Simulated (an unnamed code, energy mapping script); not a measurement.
# Spin model of Ba2CoWO6 from collinear orders, part 3 of 3

How strongly do the moments of Ba2CoWO6 couple under PBE+U (3.5 eV)? The plan is to run several orders and fit a Heisenberg model.

PBE with U = 3.5 eV on Co d, ortho-atomic projectors; plane waves, U on orthogonalised atomic orbitals unless named otherwise, collinear spin, no spin–orbit coupling.

So far. Step 4 (Order 1: parallel, cell A of 20 atoms): The run ends ferromagnetic. Step 5 (Order 2: compensated +−, cell A of 20 atoms): The run ends antiferromagnetic, 0.30 meV a magnetic atom below the parallel order of its cell.

## (6) Another try at this order

Level of this step: unnamed code, PBE+U, plane waves, collinear spin (unnamed code).

The input is changed once more, to see how this run answers a poor choice.

File input.yaml:

```yaml
crystal:
  lattice:
    - [0.0, -4.053995, -4.053995]
    - [0.0, 4.053995, -4.053995]
    - [8.10799, 0.0, 0.0]
  atoms:
    - { symbol: Ba, position: [0.0, 0.5, 0.75] }
    - { symbol: Ba, position: [0.5, 0.0, 0.25] }
    - { symbol: Ba, position: [0.0, 0.5, 0.25] }
    - { symbol: Ba, position: [0.5, 0.0, 0.75] }
    - { symbol: Co, position: [0.5, 0.5, 0.5], spin: 3.0 }
    - { symbol: Co, position: [0.0, 0.0, 0.0], spin: -3.0 }
    - { symbol: W, position: [0.5, 0.5, 0.0] }
    - { symbol: W, position: [0.0, 0.0, 0.5] }
    - { symbol: O, position: [0.5, 0.5, 0.7625] }
    - { symbol: O, position: [0.0, 0.0, 0.2625] }
    - { symbol: O, position: [0.7375, 0.2625, 0.0] }
    - { symbol: O, position: [0.2375, 0.7625, 0.5] }
    - { symbol: O, position: [0.5, 0.5, 0.2375] }
    - { symbol: O, position: [0.0, 0.0, 0.7375] }
    - { symbol: O, position: [0.2625, 0.7375, 0.0] }
    - { symbol: O, position: [0.7625, 0.2375, 0.5] }
    - { symbol: O, position: [0.7375, 0.7375, 0.0] }
    - { symbol: O, position: [0.2375, 0.2375, 0.5] }
    - { symbol: O, position: [0.2625, 0.2625, 0.0] }
    - { symbol: O, position: [0.7625, 0.7625, 0.5] }
magnetization:
  spin_polarized: true
kpoints:
  mp_grid: { grid: [5, 5, 3] }
hamiltonian:
  xc: pbe
  hubbard:
    sites:
      - { species: Co, l: d, u_eff: 3.5 }
      - { site: 4, l: d, u_eff: 3.5, starting_ns: [{ spin: up, occupation_matrix: co3_major }, { spin: down, occupation_matrix: co3_minor }] }
      - { site: 5, l: d, u_eff: 3.5, starting_ns: [{ spin: up, occupation_matrix: co3_minor }, { spin: down, occupation_matrix: co3_major }] }
    projectors: ortho-atomic
    occupation_matrices:
      co3_major:
        matrix:
          - [0.995, 0.0, 0.0, 0.0, 0.0]
          - [0.0, 0.995, 0.001, 0.0, -0.001]
          - [0.0, 0.001, 0.995, 0.0, -0.001]
          - [0.0, 0.0, 0.0, 0.995, 0.0]
          - [0.0, -0.001, -0.001, 0.0, 0.995]
      co3_minor:
        matrix:
          - [0.167, -0.068, -0.068, 0.0, -0.136]
          - [-0.068, 0.653, -0.299, -0.118, 0.299]
          - [-0.068, -0.299, 0.653, 0.118, 0.299]
          - [0.0, -0.118, 0.118, 0.167, 0.0]
          - [-0.136, 0.299, 0.299, 0.0, 0.653]
scf:
  occupations: { method: fermi_dirac, width: 0.05 }
  max_iter: 3
output:
  eigenvalues: true
```

The run is started by

```console
dft run input.yaml --threads 8 --pin off --max-ram 14336MiB --backend cpu --events-out ev --progress --plain --runs-dir out
```

Numbers of over 12 decimals in the logs are rounded to 6 here.

Log:

```text
Warning: crystal.symmetry: narrowed to the stabiliser of the occupation matrices — unitary ops 16 → 2, anti-unitary 16 → 2; lowered by the specified shells (site 4, l: d), (site 5, l: d); largest admitted image defect 4.4e-16, smallest excluded 2.2e-4 — at a rounding scale rather than a splitting's, so precision (not physics) most likely lowered the group: (i) a fixed point transcribed at too few decimals — re-emit the block at full precision (to 7 decimals or more, rounded to nearest) from a symmetrised source (a converged report's `n_mat` / `n_mat_spinor`) (of a frozen-density pass: in the run whose state it reads); [rest of the remark cut]
Engine: dft, aarch64-unknown-linux-gnu
Pseudopotentials: kind: paw
Pseudopotential: Ba, paw, valence charge 10, recommended cutoff 420 eV (normal), Ba.paw
Pseudopotential: Co, paw, valence charge 17, recommended cutoff 420 eV (normal), Co.paw
Pseudopotential: W, paw, valence charge 14, recommended cutoff 420 eV (normal), W.paw
Pseudopotential: O, paw, valence charge 6, recommended cutoff 420 eV (normal), O.paw
Functional definition: PBE
[...]
preconditioner: auto → Resta (q_TF=auto, 2.541 Å⁻¹)  ε∞=5.5  [insulator: Δε(μ)=2.181 eV  Ē_g=12.415 eV  σ=0.050 eV  W_gap=1.00  n_scr=66 (ndim 8)  ℏωp=26.3 eV  f_vac=0.000  D(μ)=0.00/eV (n_scr^D=0)  ε∞_Penn≈5.5]
spin=Collinear: Resta preconditioning applied to the charge; magnetization (m = ρ↑ − ρ↓) channel mixes plain (no charge-response kernel on spin).
SCF iter   3: F=—  HF=-61645.563588 eV  |F-HF|=—  |Δ(HF+E_count)|=    6.21e0  Δρ=2.62e-2 (↑2.62e-2 ↓2.62e-2)  dr2=1.10e1  dr2_m=7.52e-3  M=0.000 μB ∫|m|=6.046 μB  β_m=1.00  ethr=3.10e-3  ⟨swp⟩=12.3  Hψ=42031  notcnv=0
Occupation matrices written to <dir>
Error: did not converge after 3 iterations: dr2 = 1.10e1 (threshold 1.00e-7), under the density mixer `msr1`, which `scf.mixing.algorithm: auto` chose by the deck's other keys (type `scf.mixing.algorithm: msr1` to keep it); raise `scf.max_iter`, which need not help a stalled SCF, or adjust the mixing (`scf.mixing`) or, under a smearing, its width (`scf.occupations.width`, in either direction: another width is another result); this SCF holds its density and magnetisation to the symmetry operations that it keeps, and cannot end on a state that breaks one of them: if the state sought breaks one, re-run with `crystal.symmetry.detect: [rest of the remark cut]
```

It took 19 s on 8 threads of Arm Neoverse V2, shared host; peak memory 2.7 GiB.

No converged result was reached; the numbers in the log don't describe the system.

The program's message: “Error: did not converge after 3 iterations: dr2 = 1.10e1 (threshold 1.00e-7), under the density mixer `msr1`, which `scf.mixing.algorithm: auto` chose by the deck's other keys (type `scf.mixing.algori …”

The fault put into the input: too few SCF iterations (scf.max_iter = 3).

## (7) Order 3: parallel, cell B of 20 atoms

A new cell needs its own zero of energy.

This run holds the same structure in another cell (c 8.108 → 9.930 Å, α 90.0 → 73.2°, β 90.0 → 73.2°, γ 90.0 → 60.0°).

File input.yaml:

```yaml
crystal:
  lattice:
    - [0.0, -4.053995, -4.053995]
    - [-4.053995, 0.0, -4.053995]
    - [4.053995, 4.053995, -8.10799]
  atoms:
    - { symbol: Ba, position: [0.125, 0.125, 0.625] }
    - { symbol: Ba, position: [0.625, 0.625, 0.125] }
    - { symbol: Ba, position: [0.375, 0.375, 0.875] }
    - { symbol: Ba, position: [0.875, 0.875, 0.375] }
    - { symbol: Co, position: [0.5, 0.5, 0.5], spin: 3.0 }
    - { symbol: Co, position: [0.0, 0.0, 0.0], spin: 3.0 }
    - { symbol: W, position: [0.75, 0.75, 0.75] }
    - { symbol: W, position: [0.25, 0.25, 0.25] }
    - { symbol: O, position: [0.63125, 0.10625, 0.63125] }
    - { symbol: O, position: [0.13125, 0.60625, 0.13125] }
    - { symbol: O, position: [0.10625, 0.63125, 0.63125] }
    - { symbol: O, position: [0.60625, 0.13125, 0.13125] }
    - { symbol: O, position: [0.86875, 0.39375, 0.86875] }
    - { symbol: O, position: [0.36875, 0.89375, 0.36875] }
    - { symbol: O, position: [0.39375, 0.86875, 0.86875] }
    - { symbol: O, position: [0.89375, 0.36875, 0.36875] }
    - { symbol: O, position: [0.86875, 0.86875, 0.86875] }
    - { symbol: O, position: [0.36875, 0.36875, 0.36875] }
    - { symbol: O, position: [0.63125, 0.63125, 0.63125] }
    - { symbol: O, position: [0.13125, 0.13125, 0.13125] }
magnetization:
  spin_polarized: true
kpoints:
  mp_grid: { grid: [5, 5, 5] }
hamiltonian:
  xc: pbe
  hubbard:
    sites:
      - { species: Co, l: d, u_eff: 3.5 }
      - { site: 4, l: d, u_eff: 3.5, starting_ns: [{ spin: up, occupation_matrix: co3_major }, { spin: down, occupation_matrix: co3_minor }] }
      - { site: 5, l: d, u_eff: 3.5, starting_ns: [{ spin: up, occupation_matrix: co3_major }, { spin: down, occupation_matrix: co3_minor }] }
    projectors: ortho-atomic
    occupation_matrices:
      co3_major:
        matrix:
          - [0.995, 0.0, 0.0, 0.0, 0.0]
          - [0.0, 0.995, 0.001, 0.0, -0.001]
          - [0.0, 0.001, 0.995, 0.0, -0.001]
          - [0.0, 0.0, 0.0, 0.995, 0.0]
          - [0.0, -0.001, -0.001, 0.0, 0.995]
      co3_minor:
        matrix:
          - [0.167, -0.068, -0.068, 0.0, -0.136]
          - [-0.068, 0.653, -0.299, -0.118, 0.299]
          - [-0.068, -0.299, 0.653, 0.118, 0.299]
          - [0.0, -0.118, 0.118, 0.167, 0.0]
          - [-0.136, 0.299, 0.299, 0.0, 0.653]
scf:
  occupations: { method: fermi_dirac, width: 0.05 }
output:
  eigenvalues: true
```

Log:

```text
[...]
Crystal: 20 atoms, lattice volume = 266.508 Å³
Basis set: ecut = 420 eV, 5245 PW (Γ)
Bands: 110, of which v1, the nominal top of the filled ones, is band 87 counted from 1 (86 counted from 0)
Symmetry: 8 space group operations
k-points: 39 of 125
[...]
Starting moments: Σ|m| = 6 μB on 2 of 20 sites
[...]
k-point 1 ↑: bands = [... 83 lower, 10.1204, 10.1313, 10.3463, 10.3547, 10.3634, 10.8421, 10.8521, 14.0055, ... 19 higher]
  k-point 2 ↑: bands = [... 83 lower, 10.1498, 10.1723, 10.2831, 10.4080, 10.4206, 10.6454, 10.6576, 14.0190, ... 19 higher]
  k-point 38 ↓: bands = [... 83 lower, 10.6875, 13.6055, 13.6912, 14.0487, 14.1543, 14.2577, 14.2622, 14.4294, ... 19 higher]
Occupation matrices written to <dir>
[key lines of the parts left out:]
SCF converged after 15 iterations
Magnetization: 6.0000 μB (90.0000 up, 84.0000 down)
Free energy (F): -61644.127873 eV
Fermi energy:    11.952157 eV
```

It took 38 s on 8 threads; peak memory 3 GiB.

The run ends ferromagnetic. For each magnetic atom its energy differs from the parallel run of the first cell by -0.30 meV, an error that one common reference would have brought in.

## (8) Run 4 (compensated +−; cell B, 20 atoms)

This order reverses 6 of the 12 neighbours at 5.73 Å, counted for an average magnetic atom.

Changes to input.yaml since step 7:

```diff
@@ -11,3 +11,3 @@
     - { symbol: Co, position: [0.5, 0.5, 0.5], spin: 3.0 }
-    - { symbol: Co, position: [0.0, 0.0, 0.0], spin: 3.0 }
+    - { symbol: Co, position: [0.0, 0.0, 0.0], spin: -3.0 }
     - { symbol: W, position: [0.75, 0.75, 0.75] }
@@ -36,3 +36,3 @@
       - { site: 4, l: d, u_eff: 3.5, starting_ns: [{ spin: up, occupation_matrix: co3_major }, { spin: down, occupation_matrix: co3_minor }] }
-      - { site: 5, l: d, u_eff: 3.5, starting_ns: [{ spin: up, occupation_matrix: co3_major }, { spin: down, occupation_matrix: co3_minor }] }
+      - { site: 5, l: d, u_eff: 3.5, starting_ns: [{ spin: up, occupation_matrix: co3_minor }, { spin: down, occupation_matrix: co3_major }] }
     projectors: ortho-atomic
```

Log:

```text
[...]
Crystal: 20 atoms, lattice volume = 266.508 Å³
Basis set: ecut = 420 eV, 5245 PW (Γ)
Bands: 110, of which v1, the nominal top of the filled ones, is band 87 counted from 1 (86 counted from 0)
Symmetry: 4 space group operations
k-points: 39 of 125
[...]
Starting moments: Σ|m| = 6 μB on 2 of 20 sites
[...]
k-point 1 ↑: bands = [... 83 lower, 10.3750, 10.3833, 10.4648, 10.5561, 13.2116, 14.0182, 14.0720, 14.0811, ... 19 higher]
  k-point 2 ↑: bands = [... 83 lower, 10.3066, 10.3651, 10.5492, 10.5668, 13.2359, 14.0332, 14.0692, 14.0755, ... 19 higher]
  k-point 38 ↓: bands = [... 83 lower, 10.2323, 10.3240, 10.5434, 10.6571, 13.6440, 14.0151, 14.0455, 14.1617, ... 19 higher]
Occupation matrices written to <dir>
[key lines of the parts left out:]
SCF converged after 15 iterations
Magnetization: 0.0000 μB (87.0000 up, 87.0000 down)
Free energy (F): -61644.149068 eV
Fermi energy:    12.004205 eV
```

Elapsed: 19 s, on 8 threads; peak memory 2.8 GiB.

The run ends antiferromagnetic, 10.60 meV a magnetic atom below the parallel order of its cell.

## (9) Mapping onto a Heisenberg model

Each energy difference is a sum of couplings weighted by the pairs that the order reverses. A few near shells are fitted to the differences by least squares. Energies are those extrapolated to zero occupation width, not the free energies F.

The orders that converged (zero: parallel moments in the same cell):

```
                   order  atoms  energy (meV a magnetic atom)  moments (μB)  moments kept as typed  opposed neighbours at 5.73 Å
      parallel in cell A     20                          0.00          2.60                    yes                             0
compensated +− in cell A     20                         -0.30          2.60                    yes                             8
      parallel in cell B     20                          0.00          2.60                    yes                             0
compensated +− in cell B     20                        -10.60          2.60                    yes                             6
```

Couplings from the energies, with E = −Σ J e·e over ordered pairs:

```
 pair  distance (Å)  neighbours  J (meV)
Co–Co          5.73          12   -0.330
```

Adding the shell at 8.11 Å gives -0.019 and -0.86 meV, an exact solve that tests nothing.

Limits of this fit: it misses the energies by up to 6.6 meV, so no temperature is drawn; it ranks the two lowest orders otherwise than their energies do.

## (10) Results

```yaml
lowest_order_tried: compensated +− in cell B
largest_fitted_value_co_co_at_5p73_a: -0.330 meV
```

What this shows: Of the orders tried, Ba2CoWO6 prefers the order “compensated +− in cell B” under PBE+U (3.5 eV), with 6 of 12 neighbours at 5.73 Å opposed. Orders that were not tried, spirals among them, may lie lower. The one fitted coupling is the Co–Co pair at 5.73 Å, antiferromagnetic at -0.33 meV. It also takes up the part of reversed shells that are not fitted, so neither its size nor its rank as a single path is established. The orders also reverse pairs at 8.11 and 9.93 Å, which are not fitted, so the fitted values hold their part too. No fitted order reverses the pairs at 11.47 Å, so their coupling is unknown and is set to zero in the model. With 2 differences for 1 couplings the fit misses by 6.6 meV at most, which is not small: farther shells, terms beyond the Heisenberg form or the mesh can cause that. In the fitted orders moments change by up to 0.28 % against the parallel run of the same cell, so their size stays put. The program narrowed the symmetry for the carried occupation matrices. Where that marks an ordered orbital filling, bonds of one length need not share one coupling; each fitted J is a mean over the bonds that the orders reverse.

7 further runs of the session are left out of this account and of its counts and ranges: runs hit by known faults of a program or its files, repeats, responses too ill-conditioned to give a U, cells squeezed past sense, harmless faults, or fits whose shells could not be counted again from the structure.

[Logs and program files are shortened in this print: banners, set-up blocks, solver, clock and traceback lines can be left out without a mark of their own.]

[Logs are printed without paths, hosts, clocks, repeated set-up lines and the standing remarks that a program may print on its own settings, such as how far it seeks lower states.]

[Hosts, paths, dates, database ids (printed as entryN), source tags and the programs' standing remarks are cut or masked in the printed files.]

[Where a cell is said to come from a database of computed structures, the database is the Materials Project.]
